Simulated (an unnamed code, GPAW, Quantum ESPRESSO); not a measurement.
# The valence band of CdSe as photoemission sees it, part 5 of 7

What would valence photoemission of CdSe look like, and what sets its shape?

unnamed code, Quantum ESPRESSO 7.5 and GPAW 26.7.0; DFT, PBEsol, plane-wave PAW, default files, scalar-relativistic (the session's first sound run).

So far. Step 2 (Self-consistent run, DOS and bands): At this level the gap is 0.58 eV on the path. Step 4 (Quantum ESPRESSO: self-consistent run): At this level the gap is 0.55 eV on the k-mesh of the self-consistent run, which can miss the band edges.

The database entry behind the starting cell differs from later determinations by our own check (inner coordinate of an old entry), so it need not match the best structure at ambient conditions.

**6. Projected DOS and spectra**

Level of this step: DFT, PBEsol, plane waves, ultrasoft GBRV pseudopotentials, scalar-relativistic (Quantum ESPRESSO).

projwfc.x splits the states by atom and shell, which the spectra need, since each shell has its own cross section.

The input, projwfc.in:

```
&projwfc
  prefix = 'pes'
  outdir = './tmp'
  filpdos = 'pes'
  ngauss = 0
  degauss = 0.00735
  DeltaE = 0.05
  Emin = -22.52
  Emax = 17.48
/
```

The run is started by

```
> OMP_NUM_THREADS=1 mpirun -n 4 projwfc.x -nk 4 -in projwfc.in > projwfc.out
```

What it wrote:

```text
[banner, memory and clock lines left out]
Program PROJWFC v.7.5 starts

          URL

     ./tmp/pes.save/

     IMPORTANT: XC functional enforced from input :
     Exchange-correlation= PBESOL
                           (   1   4  10   8   0   0   0)
     Any further DFT definition will be discarded
     Please, verify this is what you really want

     G-vector sticks info

     Check: negative core charge=   -0.000001

     negative rho (up, down):  4.189E-02 0.000E+00

     Gaussian broadening (read from input): ngauss,degauss=   0    0.007350

     Calling projwave ....

  Problem Sizes
  natomwfc =           26
  nbnd     =           30
  nkstot   =           76
  npwx     =         3285
  nkb      =           72

     Atomic states used for projection
     (read from pseudopotential files):

     state #   1: atom   1 (Cd ), wfc  1 (l=2 m= 1)
     state #   2: atom   1 (Cd ), wfc  1 (l=2 m= 2)
     state #   3: atom   1 (Cd ), wfc  1 (l=2 m= 3)
     state #   4: atom   1 (Cd ), wfc  1 (l=2 m= 4)
     state #   5: atom   1 (Cd ), wfc  1 (l=2 m= 5)
     state #   6: atom   1 (Cd ), wfc  2 (l=0 m= 1)
     state #   7: atom   1 (Cd ), wfc  3 (l=1 m= 1)
     state #   8: atom   1 (Cd ), wfc  3 (l=1 m= 2)
     state #   9: atom   1 (Cd ), wfc  3 (l=1 m= 3)
     state #  10: atom   2 (Cd ), wfc  1 (l=2 m= 1)
     state #  11: atom   2 (Cd ), wfc  1 (l=2 m= 2)
     state #  12: atom   2 (Cd ), wfc  1 (l=2 m= 3)
     state #  13: atom   2 (Cd ), wfc  1 (l=2 m= 4)
     state #  14: atom   2 (Cd ), wfc  1 (l=2 m= 5)
     state #  15: atom   2 (Cd ), wfc  2 (l=0 m= 1)
     state #  16: atom   2 (Cd ), wfc  3 (l=1 m= 1)
     state #  17: atom   2 (Cd ), wfc  3 (l=1 m= 2)
     state #  18: atom   2 (Cd ), wfc  3 (l=1 m= 3)
     state #  19: atom   3 (Se ), wfc  1 (l=0 m= 1)
     state #  20: atom   3 (Se ), wfc  2 (l=1 m= 1)
     state #  21: atom   3 (Se ), wfc  2 (l=1 m= 2)
     state #  22: atom   3 (Se ), wfc  2 (l=1 m= 3)
     state #  23: atom   4 (Se ), wfc  1 (l=0 m= 1)
     state #  24: atom   4 (Se ), wfc  2 (l=1 m= 1)
     state #  25: atom   4 (Se ), wfc  2 (l=1 m= 2)
     state #  26: atom   4 (Se ), wfc  2 (l=1 m= 3)

 k =   0.0000000000  0.0000000000  0.0000000000
==== e(   1) =    -7.45588 eV ====
     psi = 0.379*[#  19]+0.379*[#  23]+0.120*[#   6]+0.120*[#  15]
    |psi|^2 = 0.999
==== e(   2) =    -7.07668 eV ====
     psi = 0.379*[#  19]+0.379*[#  23]+0.054*[#   7]+0.054*[#  16]+0.033*[#   6]
          +0.033*[#  15]+0.031*[#   1]+0.031*[#  10]+0.002*[#  20]+0.002*[#  24]

    |psi|^2 = 0.999
==== e(   3) =    -2.71220 eV ====
     psi = 0.176*[#   4]+0.176*[#   5]+0.176*[#  13]+0.176*[#  14]+0.056*[#   2]
          +0.056*[#   3]+0.056*[#  11]+0.056*[#  12]+0.017*[#  21]+0.017*[#  22]
          +0.017*[#  25]+0.017*[#  26]
    |psi|^2 = 0.999
==== e(   4) =    -2.71220 eV ====
     psi = 0.176*[#   4]+0.176*[#   5]+0.176*[#  13]+0.176*[#  14]+0.056*[#   2]
          +0.056*[#   3]+0.056*[#  11]+0.056*[#  12]+0.017*[#  21]+0.017*[#  22]
          +0.017*[#  25]+0.017*[#  26]
    |psi|^2 = 0.999
==== e(   5) =    -2.65614 eV ====
     psi = 0.217*[#   4]+0.217*[#   5]+0.217*[#  13]+0.217*[#  14]+0.018*[#   2]
          +0.018*[#   3]+0.018*[#  11]+0.018*[#  12]+0.014*[#  21]+0.014*[#  22]
          +0.014*[#  25]+0.014*[#  26]
    |psi|^2 = 0.999
==== e(   6) =    -2.65614 eV ====
     psi = 0.217*[#   4]+0.217*[#   5]+0.217*[#  13]+0.217*[#  14]+0.018*[#   2]
          +0.018*[#   3]+0.018*[#  11]+0.018*[#  12]+0.014*[#  21]+0.014*[#  22]
          +0.014*[#  25]+0.014*[#  26]
    |psi|^2 = 0.999
==== e(   7) =    -2.64866 eV ====
     psi = 0.470*[#   1]+0.470*[#  10]+0.029*[#  20]+0.029*[#  24]
    |psi|^2 = 0.999
==== e(   8) =    -2.34715 eV ====
     psi = 0.189*[#   2]+0.189*[#   3]+0.189*[#  11]+0.189*[#  12]+0.061*[#   4]
          +0.061*[#   5]+0.061*[#  13]+0.061*[#  14]
    |psi|^2 = 0.997
==== e(   9) =    -2.34715 eV ====
     psi = 0.189*[#   2]+0.189*[#   3]+0.189*[#  11]+0.189*[#  12]+0.061*[#   4]
          +0.061*[#   5]+0.061*[#  13]+0.061*[#  14]
    |psi|^2 = 0.997
==== e(  10) =    -2.28084 eV ====
     psi = 0.231*[#   2]+0.231*[#   3]+0.231*[#  11]+0.231*[#  12]+0.018*[#   4]
          +0.018*[#   5]+0.018*[#  13]+0.018*[#  14]
    |psi|^2 = 0.999
==== e(  11) =    -2.28084 eV ====
     psi = 0.231*[#   2]+0.231*[#   3]+0.231*[#  11]+0.231*[#  12]+0.018*[#   4]
          +0.018*[#   5]+0.018*[#  13]+0.018*[#  14]
    |psi|^2 = 0.999
==== e(  12) =    -2.00315 eV ====
     psi = 0.466*[#   1]+0.466*[#  10]+0.020*[#  19]+0.020*[#  23]+0.011*[#   7]
          +0.011*[#  16]+0.003*[#   6]+0.003*[#  15]
    |psi|^2 = 0.999
==== e(  13) =     0.87351 eV ====
     psi = 0.288*[#  20]+0.288*[#  24]+0.119*[#   6]+0.119*[#  15]+0.091*[#   7]
          +0.091*[#  16]
    |psi|^2 = 0.997
==== e(  14) =     4.45764 eV ====
     psi = 0.204*[#  21]+0.204*[#  22]+0.204*[#  25]+0.204*[#  26]+0.032*[#   8]
          +0.032*[#   9]+0.032*[#  17]+0.032*[#  18]+0.013*[#   4]+0.013*[#   5]
          +0.013*[#  13]+0.013*[#  14]
    |psi|^2 = 0.999
==== e(  15) =     4.45764 eV ====
     psi = 0.204*[#  21]+0.204*[#  22]+0.204*[#  25]+0.204*[#  26]+0.032*[#   8]
          +0.032*[#   9]+0.032*[#  17]+0.032*[#  18]+0.013*[#   4]+0.013*[#   5]
          +0.013*[#  13]+0.013*[#  14]
    |psi|^2 = 0.999
==== e(  16) =     5.17831 eV ====
     psi = 0.448*[#  20]+0.448*[#  24]+0.028*[#   1]+0.028*[#  10]+0.010*[#   6]
          +0.010*[#  15]+0.010*[#   7]+0.010*[#  16]+0.003*[#  19]+0.003*[#  23]

    |psi|^2 = 0.998
[...]
psi = 0.224*[#  21]+0.224*[#  22]+0.224*[#  25]+0.224*[#  26]+0.012*[#   4]
          +0.012*[#   5]+0.012*[#  13]+0.012*[#  14]+0.008*[#   8]+0.008*[#   9]
          +0.008*[#  17]+0.008*[#  18]+0.005*[#   2]+0.005*[#   3]+0.005*[#  11]
          +0.005*[#  12]
[...]
psi = 0.224*[#  21]+0.224*[#  22]+0.224*[#  25]+0.224*[#  26]+0.012*[#   4]
          +0.012*[#   5]+0.012*[#  13]+0.012*[#  14]+0.008*[#   8]+0.008*[#   9]
          +0.008*[#  17]+0.008*[#  18]+0.005*[#   2]+0.005*[#   3]+0.005*[#  11]
          +0.005*[#  12]
[...]
+0.011*[#  24]+0.002*[#   7]+0.002*[#  16]+0.001*[#   1]+0.001*[#  10]

[...]
+0.078*[#  23]+0.023*[#  20]+0.023*[#  24]+0.001*[#   1]+0.001*[#  10]

[...]
+0.007*[#  22]+0.007*[#  25]+0.007*[#  26]
[...]
+0.007*[#  22]+0.007*[#  25]+0.007*[#  26]
[...]
psi = 0.429*[#   7]+0.429*[#  16]+0.009*[#  20]+0.009*[#  24]
[...]
+0.028*[#  22]+0.028*[#  25]+0.028*[#  26]
[...]
+0.015*[#  25]+0.015*[#  26]
[...]
+0.015*[#  25]+0.015*[#  26]
[...]
+0.002*[#  12]
[...]
+0.002*[#  12]
[...]
+0.004*[#  12]
[...]
+0.004*[#  12]
[...]
psi = 0.010*[#   8]+0.010*[#   9]+0.010*[#  17]+0.010*[#  18]
[...]
psi = 0.010*[#   8]+0.010*[#   9]+0.010*[#  17]+0.010*[#  18]
[...]
k =   0.0000000000  0.0000000000 -0.3062678063
[...]
+0.016*[#  25]+0.016*[#  26]
[...]
+0.016*[#  25]+0.016*[#  26]
[...]
psi = 0.011*[#   8]+0.011*[#   9]+0.011*[#  17]+0.011*[#  18]
[...]
psi = 0.011*[#   8]+0.011*[#   9]+0.011*[#  17]+0.011*[#  18]
[...]
k =   0.0000000000  0.0962250449  0.0000000000
[...]
+0.003*[#  17]+0.003*[#  18]+0.002*[#  20]+0.002*[#  24]
[...]
+0.003*[#  25]+0.003*[#  26]+0.002*[#   6]+0.002*[#  15]
[...]
+0.005*[#   6]+0.005*[#  15]+0.003*[#  19]+0.003*[#  23]
[...]
psi = 0.003*[#   8]+0.003*[#   9]+0.003*[#  17]+0.003*[#  18]
[...]
k =   0.0000000000  0.0962250449  0.1020892688
[...]
+0.003*[#  17]+0.003*[#  18]+0.002*[#  20]+0.002*[#  24]
[...]
+0.017*[#  21]+0.017*[#  22]+0.017*[#  25]+0.017*[#  26]
[...]
+0.014*[#  21]+0.014*[#  22]+0.014*[#  25]+0.014*[#  26]
[...]
+0.003*[#  11]+0.003*[#  12]+0.002*[#   6]+0.002*[#  15]
[...]
+0.002*[#  21]+0.002*[#  22]+0.002*[#  25]+0.002*[#  26]
[...]
+0.002*[#  11]+0.002*[#  12]+0.001*[#   6]+0.001*[#  15]
[...]
+0.003*[#  21]+0.003*[#  22]+0.003*[#  25]+0.003*[#  26]
[...]
psi = 0.005*[#   8]+0.005*[#   9]+0.005*[#  17]+0.005*[#  18]
[...]
k =   0.0000000000  0.0962250449  0.2041785375
[...]
+0.003*[#  17]+0.003*[#  18]+0.001*[#  20]+0.001*[#  24]
[...]
+0.016*[#  21]+0.016*[#  22]+0.016*[#  25]+0.016*[#  26]
[...]
+0.015*[#  25]+0.015*[#  26]+0.014*[#   1]+0.014*[#  10]
[...]
+0.003*[#  21]+0.003*[#  22]+0.003*[#  25]+0.003*[#  26]
[...]
+0.002*[#   2]+0.002*[#   3]+0.002*[#  11]+0.002*[#  12]
[...]
psi = 0.008*[#   8]+0.008*[#   9]+0.008*[#  17]+0.008*[#  18]
[...]
k =   0.0000000000  0.0962250449 -0.3062678063
[...]
+0.004*[#  17]+0.004*[#  18]+0.001*[#  20]+0.001*[#  24]
[...]
+0.004*[#  17]+0.004*[#  18]+0.001*[#  20]+0.001*[#  24]
[...]
+0.016*[#  21]+0.016*[#  22]+0.016*[#  25]+0.016*[#  26]
[...]
+0.016*[#  21]+0.016*[#  22]+0.016*[#  25]+0.016*[#  26]
[...]
psi = 0.010*[#   8]+0.010*[#   9]+0.010*[#  17]+0.010*[#  18]
[...]
psi = 0.010*[#   8]+0.010*[#   9]+0.010*[#  17]+0.010*[#  18]
[...]
k =   0.0000000000  0.1924500897  0.0000000000
[...]
+0.002*[#   7]+0.002*[#  16]+0.002*[#  20]+0.002*[#  24]
[...]
+0.001*[#   8]+0.001*[#   9]+0.001*[#  17]+0.001*[#  18]
[...]
k =   0.0000000000  0.1924500897  0.1020892688
[...]
+0.003*[#  20]+0.003*[#  24]+0.002*[#   7]+0.002*[#  16]
[...]
psi = 0.003*[#   8]+0.003*[#   9]+0.003*[#  17]+0.003*[#  18]
[...]
k =   0.0000000000  0.1924500897  0.2041785375
[...]
+0.001*[#   2]+0.001*[#   3]+0.001*[#  11]+0.001*[#  12]
[...]
psi = 0.006*[#   8]+0.006*[#   9]+0.006*[#  17]+0.006*[#  18]
[...]
+0.002*[#  25]+0.002*[#  26]+0.001*[#  20]+0.001*[#  24]
[...]
k =   0.0000000000  0.1924500897 -0.3062678063
[...]
+0.002*[#  25]+0.002*[#  26]
[...]
+0.002*[#  25]+0.002*[#  26]
[...]
+0.018*[#  23]+0.001*[#   1]+0.001*[#  10]
[...]
+0.027*[#  22]+0.027*[#  25]+0.027*[#  26]
[...]
+0.027*[#  22]+0.027*[#  25]+0.027*[#  26]
[...]
+0.001*[#  25]+0.001*[#  26]
[...]
+0.001*[#  25]+0.001*[#  26]
[...]
psi = 0.008*[#   8]+0.008*[#   9]+0.008*[#  17]+0.008*[#  18]
[...]
psi = 0.008*[#   8]+0.008*[#   9]+0.008*[#  17]+0.008*[#  18]
[...]
k =   0.0000000000  0.2886751346  0.0000000000
[...]
[... cut ...]
*[#  14]+0.009*[#   1]+0.009*[#  10]+0.005*[#   6]
[...]
+0.012*[#  25]+0.012*[#  26]+0.004*[#   1]+0.004*[#  10]
[...]
+0.002*[#  24]+0.001*[#   6]+0.001*[#  15]
[...]
+0.002*[#  15]+0.001*[#  20]+0.001*[#  24]
[...]
+0.001*[#  20]+0.001*[#  24]
[...]
+0.002*[#  13]+0.002*[#  14]
[...]
+0.002*[#   5]+0.002*[#  13]+0.002*[#  14]
[...]
k =   0.2500000000  0.4330127019 -0.3062678063
[...]
+0.002*[#  15]+0.002*[#  20]+0.002*[#  24]
[...]
+0.002*[#  15]+0.002*[#  20]+0.002*[#  24]
[...]
+0.001*[#  19]+0.001*[#  23]
[...]
+0.001*[#  19]+0.001*[#  23]
[...]
==== e(  21) =    10.62017 eV ====
     psi = 0.114*[#   7]+0.114*[#  16]+0.096*[#   6]+0.096*[#  15]+0.061*[#  21]
[...]
+0.001*[#  24]
    |psi|^2 = 0.907
==== e(  22) =    10.62017 eV ====
     psi = 0.114*[#   7]+0.114*[#  16]+0.096*[#   6]+0.096*[#  15]+0.061*[#  21]
[...]
+0.001*[#  24]
    |psi|^2 = 0.907
==== e(  23) =    11.47805 eV ====
     psi = 0.084*[#   8]+0.084*[#   9]+0.084*[#  17]+0.084*[#  18]+0.077*[#   7]
[...]
+0.009*[#  23]
    |psi|^2 = 0.768
==== e(  24) =    11.47805 eV ====
     psi = 0.084*[#   8]+0.084*[#   9]+0.084*[#  17]+0.084*[#  18]+0.077*[#   7]
[...]
+0.009*[#  23]
    |psi|^2 = 0.768
==== e(  25) =    12.78634 eV ====
     psi = 0.079*[#   8]+0.079*[#   9]+0.079*[#  17]+0.079*[#  18]+0.025*[#   7]
          +0.025*[#  16]+0.022*[#  20]+0.022*[#  24]+0.011*[#  19]+0.011*[#  23]
          +0.009*[#  21]+0.009*[#  22]+0.009*[#  25]+0.009*[#  26]+0.007*[#   6]
          +0.007*[#  15]
    |psi|^2 = 0.482
==== e(  26) =    12.78634 eV ====
     psi = 0.079*[#   8]+0.079*[#   9]+0.079*[#  17]+0.079*[#  18]+0.025*[#   7]
          +0.025*[#  16]+0.022*[#  20]+0.022*[#  24]+0.011*[#  19]+0.011*[#  23]
          +0.009*[#  21]+0.009*[#  22]+0.009*[#  25]+0.009*[#  26]+0.007*[#   6]
          +0.007*[#  15]
    |psi|^2 = 0.482
==== e(  27) =    15.29501 eV ====
     psi = 0.056*[#   8]+0.056*[#   9]+0.056*[#  17]+0.056*[#  18]+0.044*[#   7]
          +0.044*[#  16]+0.019*[#  20]+0.019*[#  24]+0.011*[#   6]+0.011*[#  15]
          +0.009*[#  21]+0.009*[#  22]+0.009*[#  25]+0.009*[#  26]+0.003*[#  19]
          +0.003*[#  23]
    |psi|^2 = 0.415
==== e(  28) =    15.29501 eV ====
     psi = 0.056*[#   8]+0.056*[#   9]+0.056*[#  17]+0.056*[#  18]+0.044*[#   7]
          +0.044*[#  16]+0.019*[#  20]+0.019*[#  24]+0.011*[#   6]+0.011*[#  15]
          +0.009*[#  21]+0.009*[#  22]+0.009*[#  25]+0.009*[#  26]+0.003*[#  19]
          +0.003*[#  23]
    |psi|^2 = 0.
```

Numbers from this step:

| Property | Result |
| --- | --- |
| gap from the DOS mesh | 0.548 eV |
| share of occupied states in no projected shell | 0.0017 of the occupied states in the window |

(Part 5 of 7 ends here.)

[Logs are printed without paths, hosts, clocks, repeated set-up lines and the standing remarks that a program may print on its own settings, such as how far it seeks lower states.]

[Hosts, paths, dates, database ids (printed as entryN), source tags and the programs' standing remarks are cut or masked in the printed files.]

[Maps of the electrostatic potential energy from the unnamed code leave out the sawtooth potential of an applied field or a dipole correction, so their vacuum need not be flat; work functions include it.]

[Peak lists hold at most the 14 tallest peaks of each spectrum; further lines can be left out.]
